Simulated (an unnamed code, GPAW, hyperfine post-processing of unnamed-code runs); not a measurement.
# Identifying a paramagnetic centre in BaLiF3

A crystal of BaLiF3 holds a paramagnetic centre. Its spectra are simulated from first-principles parameters (PBE).

Powder spectrum at 9.3 GHz, first derivative, Gaussian lines 1 mT wide from peak to peak, natural isotopes.

24 of the strongest extrema, weak ones left out (mT: height): 288.3: +0.12, 292.0: +0.07, 298.8: +0.12, 299.8: -0.24, 301.0: +1.00, 302.2: -0.45, 303.2: -0.16, 303.9: -0.40, 305.4: +0.11, 307.3: +0.11, 308.6: -0.09, 314.4: -0.20, 320.7: -0.08, 337.8: +0.13, 342.7: +0.10, 344.6: -0.08, 348.3: +0.09, 350.5: +0.70, 351.7: -0.41, 354.6: -0.16, 357.5: +0.08, 359.7: -0.09, 363.9: -0.24, 370.2: -0.08.

Powder spectrum at 34 GHz, first derivative, Gaussian lines 1 mT wide from peak to peak, natural isotopes.

24 of the strongest extrema, weak ones left out (mT: height): 1154.5: +0.10, 1160.8: +0.19, 1166.7: +0.15, 1171.4: +0.09, 1173.5: +1.00, 1174.8: -0.48, 1176.6: -0.12, 1181.2: -0.14, 1185.4: -0.20, 1187.5: -0.14, 1189.8: -0.48, 1192.7: +0.23, 1194.2: -0.42, 1203.8: +0.10, 1210.0: +0.18, 1216.0: +0.14, 1219.6: -0.08, 1222.7: +0.96, 1224.0: -0.47, 1225.8: -0.11, 1236.5: -0.33, 1240.1: -0.32, 1241.9: +0.11, 1244.5: -0.34.

ENDOR resolves, among others, these couplings (principal values, MHz): 1 × ¹H: 1398.0, 1398.0, 1418.4; 4 × ¹⁹F: 110.8, 112.0, 370.2; 2 × ¹³⁷Ba: 129.8, 129.8, 224.1; 4 × ⁷Li: -1.6, -1.4, 1.7.

**Question.** What is the centre: which defect, spin and site?

The model behind the spectra: interstitial H atom, neutral cell (nearest atoms: 4 F + 2 Ba at 2.08 to 2.19 Å), S = 1/2, g = ⊥ 2.0261, ∥ 2.0061. The widest splitting, about 50 mT, comes from 1 × ¹H (I = 1/2), which makes 2 lines. Further structure, up to 13 mT, comes from 4 × ¹⁹F (370 MHz). Other centres could give a similar pattern.

Wall times in the study that this comes from, which may hold more runs than are used here (Ba4Li4HF12, 21 atoms, k-mesh 2×2×2), on shared hosts:

| program | run | level | cutoff | hardware | wall time |
| --- | --- | --- | --- | --- | --- |
| unnamed code | relaxation of atoms | PBE, spin-polarised | 420 eV | 4 threads of Arm Neoverse V1 | 13 s |
| unnamed code | SCF | PBE, spin-polarised | 420 eV | 4 threads of Arm Neoverse V1 | 5.1 s |

[Hosts, paths, dates, database ids (printed as entryN), source tags and the programs' standing remarks are cut or masked in the printed files.]
